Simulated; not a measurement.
**Sensitivity of the G0W0 gap of B2O3 (Cmc2_1)**

A base run on B2O3 (Cmc2_1), then changed inputs.

Main program and level: unnamed code; G0W0 on LDA, plane waves, PAW; PAW set soft_1.

## 1. Starting point

Symmetry: Cmc2_1, No. 36, orthorhombic system. The conventional cell has a = 7.817 Å, b = 4.618 Å, c = 4.133 Å, α = 90.00°, β = 90.00°, γ = 90.00°. Nearest to B lie 4 O at 1.38 to 1.51 Å. O has 2 B at 1.38 Å nearest. Nearest to O lie 3 B at 1.50 to 1.51 Å. Farther neighbours and most contacts between anions are not listed.

As a file:

```cif
data_structure
_symmetry_space_group_name_H-M 'Cmc2_1'
_symmetry_Int_Tables_number 36
_cell_length_a 7.8173
_cell_length_b 4.6184
_cell_length_c 4.1334
_cell_angle_alpha 90.000
_cell_angle_beta 90.000
_cell_angle_gamma 90.000
_cell_volume 149.23
loop_
_atom_site_label
_atom_site_type_symbol
_atom_site_symmetry_multiplicity
_atom_site_Wyckoff_symbol
_atom_site_fract_x
_atom_site_fract_y
_atom_site_fract_z
_atom_site_occupancy
B1 B 8 b 0.16500 0.15944 0.56779 1
O1 O 4 a 0.50000 0.74512 0.50019 1
O2 O 8 b 0.79082 0.86970 0.41841 1
```

The cell and positions are those that the Materials Project relaxed with its own functionals (PBE, PBE+U or r2SCAN), kept fixed.

## 2. The base run: 6×6×6 mesh, 169 empty bands, screening to 100 eV, PAW set soft_1 files

Now the one-shot GW correction: screening in the RPA, then the self-energy of the levels asked for. This step takes PAW set soft_1 files.

Contents of input.yaml:

```yaml
crystal:
  lattice:
    - [3.9086529575, -2.3092248122, 0.0]
    - [3.9086529575, 2.3092248122, 0.0]
    - [0.0, 0.0, 4.1334285]
  atoms:
    - { symbol: B, position: [0.32444873, 0.00555993, 0.43220547] }
    - { symbol: B, position: [0.67555127, 0.99444007, 0.93220547] }
    - { symbol: B, position: [0.00555993, 0.32444873, 0.93220547] }
    - { symbol: B, position: [0.99444007, 0.67555127, 0.43220547] }
    - { symbol: O, position: [0.24511893, 0.75488107, 0.49981437] }
    - { symbol: O, position: [0.75488107, 0.24511893, 0.99981437] }
    - { symbol: O, position: [0.66052302, 0.92112219, 0.58158635] }
    - { symbol: O, position: [0.33947698, 0.07887781, 0.08158635] }
    - { symbol: O, position: [0.92112219, 0.66052302, 0.08158635] }
    - { symbol: O, position: [0.07887781, 0.33947698, 0.58158635] }
kpoints:
  mp_grid: { grid: [6, 6, 6] }
hamiltonian:
  xc: lda
  pseudopotentials: { kind: paw, paw: { folder: soft_1 }, xc_functional: pbe }
scf:
  occupations: { method: fixed }
gw:
  n_empty_bands: 169
  ecut_chi: 100
  qp_bands: [v3, c3]
  qp_kpoints: band_edges
  screening: { model: contour_deformation }
```

On the command line:

```
$ dft run input.yaml --threads 2 --pin off --max-ram 92160MiB --backend cuda --events-out ev --progress --plain --runs-dir out --devices 1 --max-vram 13GiB
```

Numbers of over 12 decimals in the logs are rounded to 6 here.

The log of the run:

```text
GPUs: using 1 of 1 available (devices: 1).
Engine: dft, x86_64-unknown-linux-gnu
Pseudopotentials: kind: paw
Pseudopotential: B, paw, valence charge 3, recommended cutoff 420 eV (normal), soft_1/B.paw
Pseudopotential: O, paw, valence charge 6, recommended cutoff 420 eV (normal), soft_1/O.paw
Functional definition: SPW92
  exchange = slater_x
  correlation = pw_c
device memory: the entry about to start is reckoned to put 1.9 GiB on a device that reports 46.4 GiB free (of which the cap on the GPU budget leaves the run 13.0 GiB)
GPU FFT provider: cuFFT
GPU libraries: cuBLAS 13.8.2, cuFFT 12.4.0, cuSOLVER 12.3.4
Crystal: 10 atoms, lattice volume = 74.616 Å³
Basis set: ecut = 420 eV, 1459 PW (Γ)
Bands: 34, of which v1, the nominal top of the filled ones, is band 24 counted from 1 (23 counted from 0)
Symmetry: 4 space group operations
Space group: Cmc21 (ITA 36), of the structure as read, at distance tolerance 4.2e-5 Å
k-points: 52 of 216 (time reversal used)
Non-local potential: B, projectors of the file, l = 0: 2, l = 1: 2, l = 2: 1
Non-local potential: O, projectors of the file, l = 0: 2, l = 1: 2, l = 2: 1
PAW form: soft (Blöchl's): semilocal exchange-correlation on the pseudo side does not see the compensation charge
PAW frozen core: B, regenerated for the run's functional, and the local potential with it (the file was generated under x = pbe(κ = 0.804, μ = 0.219515), c = pbe(β = 0.066725))
PAW frozen core: O, regenerated for the run's functional, and the local potential with it (the file was generated under x = pbe(κ = 0.804, μ = 0.219515), c = pbe(β = 0.066725))
PAW one-centre angular grid: B, 110 points (default); XC on 64 Gauss nodes
PAW one-centre angular grid: O, 110 points (default); XC on 64 Gauss nodes
Initial density: superposition of atomic densities (chi_scale 0.1, normalization cell, long waves kept (reshape's long-wave potential 0.03 eV rms))
Initial wavefunctions: pseudopotential atomic-orbital guess
GPU buffer pool allocated for 30720 grid points (all kernels)
GPU transforms: local potential and band sums: pruned to the plane-wave sphere, on 32×32×27
Functional: x = slater, c = lda
SCF iter   1: F=—  HF=-3943.493559 eV  |F-HF|=—  |Δ(HF+E_count)|=         —  Δρ=1.30e-1  dr2=9.48e0  ethr=3.10e-3  ⟨swp⟩=5.1  Hψ=6712  notcnv=0  defer=376
preconditioner: auto → Resta (q_TF=auto, 2.535 Å⁻¹)  ε∞=3.2  [insulator: Δε(μ)=9.662 eV  Ē_g=20.026 eV  n_scr=20 (ndim 8)  ℏωp=29.8 eV  f_vac=0.007  ε∞_Penn≈3.2]
SCF iter   2: F=—  HF=-3940.848971 eV  |F-HF|=—  |Δ(HF+E_count)|=    2.64e0  Δρ=4.76e-2  dr2=9.08e-1  ethr=3.10e-3  ⟨swp⟩=2.3  Hψ=3819  notcnv=0  defer=376
SCF iter   3: F=—  HF=-3940.616231 eV  |F-HF|=—  |Δ(HF+E_count)|=   2.33e-1  Δρ=2.04e-2  dr2=2.00e-1  ethr=1.89e-3  ⟨swp⟩=2.0  Hψ=2286  notcnv=0  defer=410
[...]
NSCF: frozen V_eff on 1 k-points
SCF converged after 8 iterations
Free energy (F): -3940.559864 eV
Harris-Foulkes:  -3940.559864 eV  (|F-HF|=1.70e-9)
Internal energy: -3940.559864 eV  (E = F + TS)
E sigma→0 (E₀):  -3940.559864 eV
Fermi energy:    5.576139 eV
--- Per-component energies (eV) ---
  E_band       = -121.886817
  E_kinetic    = 1219.435573
  E_local      = -2405.197335  (includes V_loc(G=0)·N_el)
  E_nonlocal   = 363.162775
  E_hartree    = 841.541277
  E_xc         = -550.738677
  E_vxc        = -694.503096  (∫ρ·V_xc dr)
  E_paw        = -1206.389635  (= ΣΔE_a)
  E_vpaw       = -287.873285  (= ΣTr[D̂ρ^β])
  E_aug_tail   = 0.005058  (compensation charges beyond the density's cutoff)
  E_ewald      = -2203.143767
  E_core_change = 0.764866  (= ΣΔE_core)
  E_smearing   = -0.000000  (= −TS)
  E_closure    = -0.000000  (closes the sum)
  Σ components = -3940.559864   (vs F -3940.559864, Δ=0.00e0)
--- Band table (eV; the first three rows and the last of 52) ---
  k-point 0: bands = [... 20 lower, 4.1366, 4.9244, 5.2559, 5.2843, 13.9641, 14.5255, 15.0457, 15.8887, ... 6 higher]
  k-point 1: bands = [... 20 lower, 4.4982, 4.5963, 5.2742, 5.3707, 14.4204, 14.7654, 15.2256, 15.7335, ... 6 higher]
  k-point 2: bands = [... 20 lower, 4.5565, 4.8273, 5.3336, 5.5375, 14.8512, 14.8831, 15.3682, 15.4247, ... 6 higher]
  k-point 51: bands = [... 20 lower, 4.2808, 4.2808, 5.0317, 5.0317, 14.7992, 14.7992, 15.0182, 15.0182, ... 6 higher]
--- G₀W₀: contour deformation, 5 samples at zero and on the imaginary axis and 2 off it, 216 q-points, 169 empty bands' worth ---
  eigenvalues of the whole cell's RPA ε∞ on this k-mesh (on a slab, of 1 + 4πα/V) = 2.9124, 2.9632, 3.0584; static W/v taken at q = 0 is 0.335833
  bands read: the sum over 193 bands ends inside a degenerate multiplet in 13 slots, whose members it reads at an even weight; the widest, k=3: bands 193 to 194 (counted from 1) at 1/2 each
  gw.qp_kpoints: band_edges: 52 of 52 stored k-points solved, in 1 pass; an edge of the gap read off the rows below is read off those points alone
    ik  band        ε_KS         Σx   Σc(E_QP)       V_xc       Z   E_QP_lin       E_QP  E_QP is
     0    22      4.9244   -26.8572     4.4724   -21.2620  0.8177     3.7938     3.8016  root
     0    23      5.2559   -26.9106     4.7028   -20.9571  0.8151     3.9949     4.0052  root
     0    24      5.2843   -26.9715     4.4750   -21.3423  0.8153     4.1216     4.1302  root
     0    25     13.9641    -8.5874    -4.1856   -14.2730  0.8637    15.4741    15.4641  root
     0    26     14.5255    -7.4730    -4.6266   -14.1705  0.8552    16.6177    16.5965  root
     0    27     15.0457    -7.0227    -4.6982   -13.6961  0.8576    17.0404    17.0209  root
     1    22      4.5963   -26.0074     4.4354   -20.3370  0.8158     3.3510     3.3613  root
     1    23      5.2742   -26.9725     4.5085   -21.2903  0.8150     4.0916     4.1005  root
[...]
51    24      5.0317   -26.7264     4.6250   -20.8554  0.8135     3.7752     3.7857  root
    51    25     14.7992    -8.7629    -4.7940   -15.7171  0.8516    16.9829    16.9594  root
    51    26     14.7992    -8.7629    -4.7940   -15.7171  0.8516    16.9829    16.9594  root
    51    27     15.0182    -9.2997    -4.7465   -16.1318  0.8493    17.1262    17.1038  root
```

It took 2.6 min on 1 × NVIDIA H100 80GB HBM3 (shared by 6 runs) with 2 threads of AMD EPYC 7R13 (Zen 3), shared host; peak memory 1.6 GiB.

The column dr2 measures how far the density is from self-consistency, as an energy; F and HF (Harris–Foulkes) agree once it is small.

This step gave:

```
bands summed                                 : 193
RPA ε∞ on this mesh (eigenvalues)            : 2.912, 2.963, 3.058
plane waves in the screening matrix          : 163
q-points in the mesh                         : 216
G0W0 gap on the mesh                         : 11.05 eV
k of the valence top                         : 0.1667, -0.1667, 0.3333
k of the conduction bottom                   : 0, 0, 0
starting gap on the mesh                     : 8.388 eV
Z at the valence top                         : 0.8150
Z at the conduction bottom                   : 0.8637
least direct G0W0 gap on the computed points : 11.33 eV
```

The gap on the mesh goes from 8.39 eV to 11.05 eV, a correction of +2.67 eV. Between the two edge states, bare exchange in place of the xc potential would open the gap by 11.53 eV, and correlation takes back 8.87 eV.

## 3. Variant: potentials

Other atomic data (norm-conserving) test the pseudisation: the cutoff goes from 420 to 1142.88 eV, with the same valence electrons.

This step: G0W0 on LDA, plane waves, norm-conserving pseudopotentials.

Edit input.yaml of step 2 so:

```diff
@@ -20,3 +20,3 @@
   xc: lda
-  pseudopotentials: { kind: paw, paw: { folder: soft_1 }, xc_functional: pbe }
+  pseudopotentials: { kind: nc }
 scf:
```

The log of the run:

```text
GPUs: using 1 of 1 available (devices: 1).
[...]
GPU FFT provider: cuFFT
GPU libraries: cuBLAS 13.8.2, cuFFT 12.4.0, cuSOLVER 12.3.4
Crystal: 10 atoms, lattice volume = 74.616 Å³
Basis set: ecut = 1142.878222 eV, 6559 PW (Γ)
Bands: 34, of which v1, the nominal top of the filled ones, is band 24 counted from 1 (23 counted from 0)
[... 1 set-up line as in the run before ...]
[...]
k-points: 52 of 216 (time reversal used)
[...]
GPU buffer pool allocated for 139968 grid points (all kernels)
[...]
SCF iter   1: F=—  HF=-3032.704546 eV  |F-HF|=—  |Δ(HF+E_count)|=         —  Δρ=1.40e-1  dr2=1.05e1  ethr=3.10e-3  ⟨swp⟩=5.0  Hψ=7252  notcnv=0  defer=399
[...]
SCF iter   8: F=-3029.092864 eV  HF=-3029.092864 eV  |F-HF|=5.52e-9  |Δ(HF+E_count)|=   2.13e-7  Δρ=7.15e-6  dr2=3.47e-8  ethr=2.08e-10  ⟨swp⟩=13.0  Hψ=9625  notcnv=0
SCF 1 converged in 8 iterations: F = -3029.092864 eV  dr2 = 3.47e-8
[...]
NSCF: frozen V_eff on 52 k-points
[...]
G₀W₀ screening: q 1/52
[... further progress lines ...]
[...]
SCF converged after 8 iterations
Free energy (F): -3029.092864 eV
[...]
Internal energy: -3029.092864 eV  (E = F + TS)
E sigma→0 (E₀):  -3029.092864 eV
Fermi energy:    5.600137 eV
[...]
--- Band table (eV; the first three rows and the last of 52) ---
  k-point 0: bands = [... 20 lower, 4.1549, 4.9412, 5.2809, 5.3086, 14.0359, 14.5602, 15.0948, 15.9250, ... 6 higher]
  k-point 1: bands = [... 20 lower, 4.5191, 4.6207, 5.2996, 5.3956, 14.4876, 14.8015, 15.2750, 15.7817, ... 6 higher]
  k-point 2: bands = [... 20 lower, 4.5807, 4.8466, 5.3608, 5.5613, 14.8964, 14.9295, 15.4072, 15.4835, ... 6 higher]
  k-point 51: bands = [... 20 lower, 4.2982, 4.2982, 5.0596, 5.0596, 14.8366, 14.8366, 15.0552, 15.0552, ... 6 higher]
[...]
0    22      4.9412   -26.9197     4.4809   -21.2951  0.8176     3.7893     3.7975  root
     0    23      5.2809   -26.9836     4.7107   -21.0031  0.8151     4.0006     4.0112  root
     0    24      5.3086   -27.0478     4.4886   -21.3840  0.8152     4.1245     4.1335  root
     0    25     14.0359    -8.6213    -4.1874   -14.3166  0.8639    15.5539    15.5438  root
     0    26     14.5602    -7.4465    -4.6250   -14.1670  0.8556    16.6774    16.6557  root
     0    27     15.0948    -6.9830    -4.6952   -13.6756  0.8581    17.1119    17.0921  root
     1    22      4.6207   -26.0785     4.4456   -20.3792  0.8157     3.3563     3.3670  root
     1    23      5.2996   -27.0495     4.5216   -21.3335  0.8149     4.0959     4.1052  root
[...]
51    24      5.0596   -26.8057     4.6343   -20.9069  0.8135     3.7842     3.7951  root
    51    25     14.8366    -8.7265    -4.7949   -15.7072  0.8520    17.0464    17.0224  root
    51    26     14.8366    -8.7265    -4.7949   -15.7072  0.8520    17.0464    17.0224  root
    51    27     15.0552    -9.3001    -4.7450   -16.1467  0.8497    17.1793    17.1567  root
```

Wall time 5.9 min (1 × NVIDIA H100 80GB HBM3 (shared by 6 runs) with 2 threads); peak memory 2.6 GiB; 9.8 min of CPU time.

The G0W0 gap on the mesh is 11.128 eV.

Against the base:

```tsv
setting	base	variant
files	PAW set soft_1	norm-conserving
```

```tsv
quantity	variant	base
starting gap on the mesh	8.436	8.388
G0W0 gap on the mesh	11.128	11.053
least direct G0W0 gap on the computed points	11.410	11.334
Z at the valence top	0.815	0.815
Z at the conduction bottom	0.864	0.864
```

## 4. Variant: potentials

This step: G0W0 on LDA, plane waves, PAW.

Edit input.yaml of step 3 so:

```diff
@@ -20,3 +20,3 @@
   xc: lda
-  pseudopotentials: { kind: nc }
+  pseudopotentials: { kind: paw, source: dft }
 scf:
```

The log of the run:

```text
GPUs: using 1 of 1 available (devices: 1).
[...]
GPU FFT provider: cuFFT
GPU libraries: cuBLAS 13.8.2, cuFFT 12.4.0, cuSOLVER 12.3.4
Crystal: 10 atoms, lattice volume = 74.616 Å³
Basis set: ecut = 930 eV, 4821 PW (Γ)
Bands: 34, of which v1, the nominal top of the filled ones, is band 24 counted from 1 (23 counted from 0)
[... 1 set-up line as in the run before ...]
[...]
k-points: 52 of 216 (time reversal used)
[...]
GPU buffer pool allocated for 139968 grid points (all kernels)
[...]
SCF iter   1: F=—  HF=-3943.699940 eV  |F-HF|=—  |Δ(HF+E_count)|=         —  Δρ=1.35e-1  dr2=9.81e0  ethr=3.10e-3  ⟨swp⟩=5.0  Hψ=7405  notcnv=0  defer=400
[...]
SCF iter   8: F=-3940.486955 eV  HF=-3940.486955 eV  |F-HF|=3.10e-10  |Δ(HF+E_count)|=   3.96e-7  Δρ=7.19e-6  dr2=4.54e-8  ethr=2.08e-10  ⟨swp⟩=12.6  Hψ=9399  notcnv=0
SCF 1 converged in 8 iterations: F = -3940.486955 eV  dr2 = 4.54e-8
[...]
G₀W₀ screening: q 1/52
[... further progress lines ...]
[...]
SCF converged after 8 iterations
Free energy (F): -3940.486955 eV
[...]
Internal energy: -3940.486955 eV  (E = F + TS)
E sigma→0 (E₀):  -3940.486955 eV
Fermi energy:    5.594448 eV
[...]
--- Band table (eV; the first three rows and the last of 52) ---
  k-point 0: bands = [... 20 lower, 4.1549, 4.9427, 5.2736, 5.3026, 13.9863, 14.5267, 15.0535, 15.8999, ... 6 higher]
  k-point 1: bands = [... 20 lower, 4.5162, 4.6144, 5.2924, 5.3884, 14.4430, 14.7683, 15.2361, 15.7490, ... 6 higher]
  k-point 2: bands = [... 20 lower, 4.5746, 4.8463, 5.3511, 5.5556, 14.8612, 14.8931, 15.3745, 15.4469, ... 6 higher]
  k-point 51: bands = [... 20 lower, 4.2981, 4.2981, 5.0498, 5.0498, 14.8066, 14.8066, 15.0237, 15.0237, ... 6 higher]
[...]
0    22      4.9427   -26.8520     4.4612   -21.2578  0.8177     3.8016     3.8096  root
     0    23      5.2736   -26.9051     4.6915   -20.9523  0.8151     4.0018     4.0123  root
     0    24      5.3026   -26.9647     4.4634   -21.3375  0.8153     4.1300     4.1387  root
     0    25     13.9863    -8.5740    -4.1871   -14.2607  0.8638    15.4959    15.4859  root
     0    26     14.5267    -7.4520    -4.6295   -14.1415  0.8552    16.6077    16.5868  root
     0    27     15.0535    -6.9977    -4.6975   -13.6589  0.8577    17.0364    17.0172  root
     1    22      4.6144   -26.0018     4.4254   -20.3317  0.8158     3.3593     3.3698  root
     1    23      5.2924   -26.9651     4.4969   -21.2847  0.8150     4.0997     4.1088  root
[...]
51    24      5.0498   -26.7196     4.6148   -20.8480  0.8134     3.7823     3.7930  root
    51    25     14.8066    -8.7410    -4.7963   -15.6860  0.8516    16.9786    16.9553  root
    51    26     14.8066    -8.7410    -4.7963   -15.6860  0.8516    16.9786    16.9553  root
    51    27     15.0237    -9.2696    -4.7489   -16.0950  0.8494    17.1224    17.1003  root
```

Wall time 2.3 min (1 × NVIDIA H100 80GB HBM3 (shared by 6 runs) with 2 threads); peak memory 2.2 GiB; 3.5 min of CPU time.

The G0W0 gap on the mesh is 11.068 eV.

Against the base:

```tsv
setting	base	variant
files	PAW set soft_1	hard PAW
```

```tsv
quantity	variant	base
starting gap on the mesh	8.392	8.388
G0W0 gap on the mesh	11.068	11.053
least direct G0W0 gap on the computed points	11.347	11.334
Z at the valence top	0.815	0.815
Z at the conduction bottom	0.864	0.864
```

## 5. Outcome

- base: 11.05 eV, 2.6 min
- potentials: 11.13 eV, 5.9 min
- potentials: 11.07 eV, 2.3 min

**Reading.** Potentials: the gap moves by +0.08 eV and the time by a factor of 2.2 (the plane-wave cutoff goes from 420 to 1142.88 eV). Potentials: the gap moves by +0.01 eV (the plane-wave cutoff goes from 420 to 930 eV). All runs here use a coarse mesh and modest cutoffs; they test settings and are not final values.

[Paths, hosts, dates, memory and timing lines, banners, echoed tables and standing remarks are left out of the program output.]

[Logs are printed without paths, hosts, clocks, repeated set-up lines and the standing remarks that a program may print on its own settings, such as how far it seeks lower states.]

[Runs of the session that timed out or met a known fault of the program may be left out.]

[Cells called generated may have been cut or substituted from an entry of the Crystallography Open Database or the Materials Project.]

[Hosts, paths, dates, database ids (printed as entryN), source tags and the programs' standing remarks are cut or masked in the printed files.]
